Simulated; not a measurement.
# The complex V_C-Si_C in C (Fd-3m) at charge 0

One charge state (0) of a complex in C (Fd-3m), run in a cell of 128 host atoms with 1 site emptied and Si put on another atom's site.

Program: an electronic-structure code. Level of theory: plane-wave PAW DFT, PBEsol; relaxation and single points of a defect supercell. Results are calculated unless marked as measured.

## Step 1: The structure

The cell holds 127 atoms: 126 C and 1 Si. Its edges and angles: a = 10.052 Å, b = 10.052 Å, c = 10.052 Å, α = 60.0°, β = 60.0°, γ = 60.0°. It derives from C (space group Fd-3m). Nearest the centre at fractional (0.406, 0.531, 0.531): Si54 at 0.77 Å, C53 at 1.94 Å, C85 at 1.94 Å, C84 at 1.94 Å, C55 at 1.94 Å, C78 at 1.94 Å, C61 at 1.94 Å, C56 at 2.63 Å.

The host's dielectric constants go in as inputs: 5.87 for the electrons alone, 5.87 with the ions, from a response run on this crystal (DFPT, PBEsol) at that run's own cell.

The cell's shortest repeat is 10.1 Å.

## Step 2: Geometry, PBEsol

Each atom starts 0.05 Å or so off its site in a random direction: a symmetric start keeps its symmetry, and would miss off-centre moves and Jahn–Teller distortions. Forces are taken at one point at (¼, ¼, ¼).

Contents of q0.relax/input.yaml:

```yaml
crystal:
  lattice:
    - [0.0, 1.77688093, 1.77688093]
    - [1.77688093, 0.0, 1.77688093]
    - [1.77688093, 1.77688093, 0.0]
  atoms:
    - { symbol: C, position: [0.0, 0.0, 0.0] }
    - { symbol: C, position: [0.25, 0.25, 0.25] }
  supercell: [4, 4, 4]
  defects: [{ vacancy: 84 }, { substitution: { at: 53, symbol: Si } }]
basis:
  ecutwfc: 420
  xc_grid: 2
hamiltonian:
  xc: pbesol
  pseudopotentials: { kind: paw, paw: { folder: soft_1 }, xc_functional: pbe }
kpoints:
  mp_grid: { grid: [1, 1, 1], shift: [0.25, 0.25, 0.25] }
scf:
  occupations: { method: fixed }
  max_iter: 80
output:
  forces: true
  charged_corrections:
    epsilon: 5.87
    static_epsilon: 5.87
    defect_position: [0.40625, 0.53125, 0.53125]
relax:
  f_tol: 0.02
  max_steps: 80
  random_displacement: { amplitude: 0.05, seed: 2390 }
checkpoint:
  write: "../q0.relax.run"
  compress: false
  write_wavefunctions: true
  write_every: 100000
```

On the command line:

```sh
$ dft run input.yaml --threads 4 --pin off --max-ram 15073MiB --backend cpu --events-out ev --progress --plain --runs-dir out
```

Numbers of over 12 decimals in the logs are rounded to 6 here.

What it wrote:

```text
[... repeated set-up lines and file paths are left out, and long positions are rounded to six places ...]
Engine: dft, aarch64-unknown-linux-gnu
Pseudopotentials: kind: paw
Pseudopotential: C, paw, valence charge 4, recommended cutoff 420 eV (normal), soft_1/C.paw
Pseudopotential: Si, paw, valence charge 4, recommended cutoff 420 eV (normal), soft_1/Si.paw
Functional definition: PBEsol
  exchange = pbesol_x
  correlation = pbesol_c
Crystal: 127 atoms, lattice volume = 718.100 Å³
Basis set: ecut = 420 eV, 14163 PW (Γ), exchange–correlation on 144×144×144 points (8 copies of the dense FFT grid, shifted against one another)
Bands: 381, of which v1, the nominal top of the filled ones, is band 254 counted from 1 (253 counted from 0)
Symmetry: 1 space group operations
k-points: 1
Non-local potential: C, projectors of the file, l = 0: 2, l = 1: 2, l = 2: 1
Non-local potential: Si, projectors of the file, l = 0: 2, l = 1: 2, l = 2: 1
PAW form: soft (Blöchl's): semilocal exchange-correlation on the pseudo side does not see the compensation charge
PAW frozen core: C, regenerated for the run's functional, and the local potential with it (the file was generated under x = pbe(κ = 0.804, μ = 0.219515), c = pbe(β = 0.066725))
PAW frozen core: Si, regenerated for the run's functional, and the local potential with it (the file was generated under x = pbe(κ = 0.804, μ = 0.219515), c = pbe(β = 0.066725))
PAW one-centre angular grid: C, 110 points (default); XC on 64 Gauss nodes
PAW one-centre angular grid: Si, 110 points (default); XC on 64 Gauss nodes
Initial density: superposition of atomic densities (chi_scale 0.1, normalization cell, long waves kept (reshape's long-wave potential 0.16 eV rms))
Initial wavefunctions: pseudopotential atomic-orbital guess
Functional: x = pbesol(κ = 0.804, μ = 0.123457), c = pbesol(β = 0.046)
SCF iter   1: F=—  HF=-31718.651533 eV  |F-HF|=—  |Δ(HF+E_count)|=         —  Δρ=1.43e-1  dr2=1.08e2  ethr=3.10e-3  ⟨swp⟩=5.0  Hψ=1290  notcnv=0  defer=125
preconditioner: auto → Resta (q_TF=auto, 2.575 Å⁻¹)  ε∞=4.3  [insulator: Δε(μ)=0.182 eV  Ē_g=17.104 eV  n_scr=180 (ndim 8)  ℏωp=31.2 eV  f_vac=0.000  ε∞_Penn≈4.3]
SCF iter   2: F=—  HF=-31689.916807 eV  |F-HF|=—  |Δ(HF+E_count)|=    2.87e1  Δρ=7.95e-2  dr2=3.62e1  ethr=3.10e-3  ⟨swp⟩=3.0  Hψ=654  notcnv=0  defer=123
SCF iter   3: F=—  HF=-31684.881083 eV  |F-HF|=—  |Δ(HF+E_count)|=    5.04e0  Δρ=5.04e-2  dr2=2.74e1  ethr=3.10e-3  ⟨swp⟩=4.0  Hψ=536  notcnv=0  defer=125
SCF iter   4: F=—  HF=-31679.067527 eV  |F-HF|=—  |Δ(HF+E_count)|=    5.81e0  Δρ=2.49e-2  dr2=6.95e0  ethr=3.10e-3  ⟨swp⟩=3.0  Hψ=506  notcnv=0  defer=125
SCF iter   5: F=—  HF=-31677.878320 eV  |F-HF|=—  |Δ(HF+E_count)|=    1.19e0  Δρ=1.76e-2  dr2=3.73e0  ethr=1.37e-3  ⟨swp⟩=4.0  Hψ=378  notcnv=0  defer=125
SCF iter   6: F=—  HF=-31677.765186 eV  |F-HF|=—  |Δ(HF+E_count)|=   1.13e-1  Δρ=1.29e-2  dr2=1.92e0  ethr=7.34e-4  ⟨swp⟩=3.0  Hψ=393  notcnv=0  defer=125
SCF iter   7: F=—  HF=-31677.729724 eV  |F-HF|=—  |Δ(HF+E_count)|=   3.55e-2  Δρ=1.03e-2  dr2=1.29e0  ethr=3.78e-4  ⟨swp⟩=2.0  Hψ=266  notcnv=0  defer=123
SCF iter   8: F=—  HF=-31677.707563 eV  |F-HF|=—  |Δ(HF+E_count)|=   2.22e-2  Δρ=1.34e-2  dr2=2.13e0  ethr=2.54e-4  ⟨swp⟩=3.0  Hψ=268  notcnv=0  defer=122
SCF iter   9: F=—  HF=-31677.654638 eV  |F-HF|=—  |Δ(HF+E_count)|=   5.29e-2  Δρ=3.96e-3  dr2=1.95e-1  ethr=2.54e-4  ⟨swp⟩=2.0  Hψ=265  notcnv=0  defer=121
SCF iter  10: F=—  HF=-31677.649698 eV  |F-HF|=—  |Δ(HF+E_count)|=   4.94e-3  Δρ=1.93e-3  dr2=4.39e-2  ethr=3.83e-5  ⟨swp⟩=2.0  Hψ=306  notcnv=0  defer=123
SCF iter  11: F=—  HF=-31677.648688 eV  |F-HF|=—  |Δ(HF+E_count)|=   1.01e-3  Δρ=2.20e-4  dr2=5.07e-4  ethr=8.65e-6  ⟨swp⟩=2.0  Hψ=264  notcnv=0  defer=123
SCF iter  12: F=—  HF=-31677.647917 eV  |F-HF|=—  |Δ(HF+E_count)|=   7.71e-4  Δρ=5.80e-5  dr2=3.43e-5  ethr=9.98e-8  ⟨swp⟩=2.0  Hψ=423  notcnv=0  defer=123
SCF iter  13: F=-31677.647912 eV  HF=-31677.647917 eV  |F-HF|=4.92e-6  |Δ(HF+E_count)|=   3.18e-7  Δρ=2.58e-5  dr2=6.51e-6  ethr=1.97e-9  ⟨swp⟩=4.0  Hψ=881  notcnv=0
SCF 1 converged in 13 iterations: F = -31677.647912 eV  dr2 = 6.51e-6
  greatest PAW one-centre occupation: 0.776 electrons in one spin orbital (limit 2), on the Si atom at site 53 (counted from 0), in its partial waves of l = 0
relax step   1: F+E_penalty+E_count = -31677.64791168 eV  Δ(F+E_penalty+E_count) = +0.000e0 eV  max|allowed force component| = 1.196e1 eV/Å  Δτ_max = 0.0000 Å  (13 SCF iters, dr2 threshold 1.00e-5 eV, accepted)
[... the SCF cycles and remarks between the steps are left out from here to the last step ...]
relax step   2: F+E_penalty+E_count = -31687.39222039 eV  Δ(F+E_penalty+E_count) = -9.744e0 eV  max|allowed force component| = 7.078e0 eV/Å  Δτ_max = 0.1176 Å  (14 SCF iters, dr2 threshold 1.00e-4 eV, accepted)
relax step   3: F+E_penalty+E_count = -31690.66378006 eV  Δ(F+E_penalty+E_count) = -3.272e0 eV  max|allowed force component| = 3.950e0 eV/Å  Δτ_max = 0.1845 Å  (17 SCF iters, dr2 threshold 1.00e-4 eV, accepted)
relax step   4: F+E_penalty+E_count = -31691.60058286 eV  Δ(F+E_penalty+E_count) = -9.368e-1 eV  max|allowed force component| = 2.669e0 eV/Å  Δτ_max = 0.2000 Å  (11 SCF iters, dr2 threshold 1.00e-4 eV, accepted)
relax step   5: F+E_penalty+E_count = -31692.19794998 eV  Δ(F+E_penalty+E_count) = -5.974e-1 eV  max|allowed force component| = 9.794e-1 eV/Å  Δτ_max = 0.1968 Å  (6 SCF iters, dr2 threshold 1.00e-4 eV, accepted)
relax step   6: F+E_penalty+E_count = -31692.26017639 eV  Δ(F+E_penalty+E_count) = -6.223e-2 eV  max|allowed force component| = 6.463e-1 eV/Å  Δτ_max = 0.1000 Å  (6 SCF iters, dr2 threshold 1.00e-4 eV, accepted)
relax step   7: F+E_penalty+E_count = -31692.16864584 eV  Δ(F+E_penalty+E_count) = +9.153e-2 eV  max|allowed force component| = 1.178e0 eV/Å  Δτ_max = 0.0747 Å  (5 SCF iters, dr2 threshold 5.63e-5 eV, rejected (line search))
relax step   8: F+E_penalty+E_count = -31692.28652943 eV  Δ(F+E_penalty+E_count) = -2.635e-2 eV  max|allowed force component| = 1.026e-1 eV/Å  Δτ_max = 0.0259 Å  (8 SCF iters, accepted)
relax step   9: F+E_penalty+E_count = -31692.28742755 eV  Δ(F+E_penalty+E_count) = -8.981e-4 eV  max|allowed force component| = 4.330e-2 eV/Å  Δτ_max = 0.0054 Å  (6 SCF iters, dr2 threshold 6.58e-7 eV, accepted)
SCF iter   1: F=—  HF=-31692.288329 eV  |F-HF|=—  |Δ(HF+E_count)|=         —  Δρ=1.32e-4  dr2=1.08e-4  ethr=1.57e-7  ⟨swp⟩=5.0  Hψ=719  notcnv=0  defer=125
SCF iter   2: F=—  HF=-31692.288306 eV  |F-HF|=—  |Δ(HF+E_count)|=   2.29e-5  Δρ=6.05e-5  dr2=1.63e-5  ethr=2.13e-8  ⟨swp⟩=2.0  Hψ=435  notcnv=0  defer=124
SCF iter   3: F=—  HF=-31692.287608 eV  |F-HF|=—  |Δ(HF+E_count)|=   6.99e-4  Δρ=3.13e-5  dr2=8.27e-6  ethr=3.21e-9  ⟨swp⟩=2.0  Hψ=416  notcnv=0  defer=124
SCF iter   4: F=—  HF=-31692.287607 eV  |F-HF|=—  |Δ(HF+E_count)|=   4.72e-7  Δρ=2.60e-5  dr2=7.72e-6  ethr=1.63e-9  ⟨swp⟩=2.0  Hψ=366  notcnv=0  defer=124
SCF iter   5: F=—  HF=-31692.287607 eV  |F-HF|=—  |Δ(HF+E_count)|=   6.92e-7  Δρ=4.96e-6  dr2=2.09e-7  ethr=1.52e-9  ⟨swp⟩=2.0  Hψ=262  notcnv=0  defer=124
SCF iter   6: F=-31692.287607 eV  HF=-31692.287607 eV  |F-HF|=7.80e-9  |Δ(HF+E_count)|=   2.96e-8  Δρ=1.32e-6  dr2=1.43e-8  ethr=1.97e-11  ⟨swp⟩=4.0  Hψ=927  notcnv=0
SCF 10 converged in 6 iterations: F = -31692.287607 eV  dr2 = 1.43e-8
relax step  10: F+E_penalty+E_count = -31692.28760656 eV  Δ(F+E_penalty+E_count) = -1.790e-4 eV  max|allowed force component| = 3.961e-3 eV/Å  Δτ_max = 0.0021 Å  (6 SCF iters, accepted)
NSCF: frozen V_eff on 1 k-points
the band table was solved once a step of the walk had ended and its energy, with any forces and stress, was formed, with the checks that follow a solve (1796 applications of the Hamiltonian). They found nothing against the state; [...]
SCF converged after 6 iterations
Free energy (F): -31692.287607 eV
Harris-Foulkes:  -31692.287607 eV  (|F-HF|=7.80e-9)
Internal energy: -31692.287607 eV  (E = F + TS)
E sigma→0 (E₀):  -31692.287607 eV
Fermi energy:    14.098779 eV
--- Per-component energies (eV) ---
  E_band       = 2274.943222
  E_kinetic    = 11404.638883
  E_local      = -7063.876867  (includes V_loc(G=0)·N_el)
  E_nonlocal   = 2919.155146
  E_hartree    = 1732.792129
  E_xc         = -6040.266266
  E_vxc        = -7462.220572  (∫ρ·V_xc dr)
  E_paw        = -12605.918846  (= ΣΔE_a)
  E_vpaw       = -988.340088  (= ΣTr[D̂ρ^β])
  E_aug_tail   = 0.002598  (compensation charges beyond the density's cutoff)
  E_ewald      = -22041.504606
  E_core_change = 2.690222  (= ΣΔE_core)
  E_smearing   = -0.000000  (= −TS)
  E_closure    = -0.000000  (closes the sum)
  Σ components = -31692.287607   (vs F -31692.287607, Δ=0.00e0)
--- Forces (eV/Å), atoms counted from 1 ---
  atom   1  C      0.00006512    -0.00017550    -0.00043598
  atom   2  C     -0.00013236     0.00010583     0.00020983
  [... 50 atoms left out ...]
  atom  53  C     -0.00002820    -0.00208009    -0.00291616
  atom  54  Si     0.00396107     0.00330877     0.00372670
  atom  55  C      0.00154102    -0.00139789    -0.00010476
  [... 5 atoms left out ...]
  atom  61  C      0.00053099     0.00171504    -0.00172456
  [... 16 atoms left out ...]
  atom  78  C      0.00142667     0.00085034    -0.00072516
  atom  79  C     -0.00159390     0.00257085    -0.00171035
  [... 4 atoms left out ...]
  atom  84  C      0.00039819    -0.00056613     0.00158292
  atom  85  C     -0.00098663    -0.00209178    -0.00162016
  atom  86  C      0.00046599     0.00127914     0.00156841
  [... 5 atoms left out ...]
  atom  92  C      0.00026790     0.00221891     0.00044913
  [... 35 atoms left out ...]
  max |Σ_I F_I| component: 2.08e-5 eV/Å
--- Band table (eV) ---
  k-point 0: bands = ["-8.0625", "-7.2059", "-6.6742", "-6.6486", [... 373 left out ...] "24.3063", "24.3229", "24.4484", "24.4504"]
--- Relaxed structure (10 steps of the walk, 9 accepted, 0 SCFs on fresh bases) ---
  F+E_penalty+E_count = -31692.28760656 eV   max|allowed force component| = 3.961e-3 eV/Å
  atoms:
    - { symbol: C, position: [-0.001095, 0.000826, 7.070636810631336e-5] }
    - { symbol: C, position: [0.061717, 0.063209, 0.062454] }
    [... 50 atoms left out ...]
    - { symbol: C, position: [0.257084, 0.493897, 0.493136] }
    - { symbol: Si, position: [0.405217, 0.532049, 0.531297] }
    - { symbol: C, position: [0.252665, 0.495545, 0.760984] }
    [... 5 atoms left out ...]
    - { symbol: C, position: [0.252654, 0.761751, 0.494786] }
    [... 16 atoms left out ...]
    - { symbol: C, position: [0.557797, 0.302370, 0.567798] }
    - { symbol: C, position: [0.497918, 0.248235, 0.753098] }
    [... 4 atoms left out ...]
    - { symbol: C, position: [0.557789, 0.568552, 0.301622] }
    - { symbol: C, position: [0.553377, 0.570218, 0.569469] }
    - { symbol: C, position: [0.498630, 0.502864, 0.753729] }
    [... 5 atoms left out ...]
    - { symbol: C, position: [0.498629, 0.754483, 0.502108] }
    [... 35 atoms left out ...]
```

The job ended after 2.8 min (4 threads of Arm Neoverse V2, shared host; peak memory 1.9 GiB).

Step by step:

```tsv
step	energy less that of the first step (eV)	largest force component (eV/Å)
1	0.0000	11.9612
2	-9.7443	7.0776
3	-13.0159	3.9504
4	-13.9527	2.6688
5	-14.5500	0.9794
6	-14.6123	0.6463
7	-14.5207	1.1776
8	-14.6386	0.1026
9	-14.6395	0.0433
10	-14.6397	0.0040
```

Relaxation step 7 was tried and not accepted.

The atoms that moved most (Å, from the sites as typed, ahead of the random displacement, the mean shift of all atoms taken out):

```tsv
atom	dx	dy	dz	length
Si54	-0.441	0.441	0.441	0.763
C78	-0.037	0.008	-0.107	0.114
C84	-0.037	-0.107	0.008	0.114
C61	0.044	-0.015	0.100	0.111
C55	0.044	0.100	-0.015	0.111
C85	0.102	-0.012	-0.012	0.103
C53	-0.095	0.005	0.005	0.095
C116	0.033	-0.038	-0.038	0.063
```

The largest force component ends at 0.0040 eV/Å, within the tolerance of 0.02 eV/Å. The energy fell by 14.64 eV, counted from the randomly displaced start.

The atoms nearest to the centre after the run:

```tsv
atom	distance (Å)
Si54	0.009
C85	1.946
C53	1.954
C78	1.989
C84	1.995
C55	2.001
C61	2.006
C79	2.647
C48	2.652
C90	2.654
C60	2.659
C77	2.665
C86	2.668
C83	2.668
C46	2.670
C92	2.672
```

Among the atoms that came to bonding distance: C78–Si54 2.00 Å (from 2.51); C84–Si54 2.00 Å (from 2.51); C85–Si54 1.95 Å (from 2.51).

(Part 1 of 2 ends here.)

[Logs are printed without paths, hosts, clocks, repeated set-up lines and the standing remarks that a program may print on its own settings, such as how far it seeks lower states.]

[Hosts, paths, dates, database ids (printed as entryN), source tags and the programs' standing remarks are cut or masked in the printed files.]

[A defect's name tells the site on which it was built; relaxed atoms can leave that site.]

[For some hosts the program warned that the k-mesh of the response run may be too coarse for force constants and the static dielectric constant; such warnings are not shown here.]
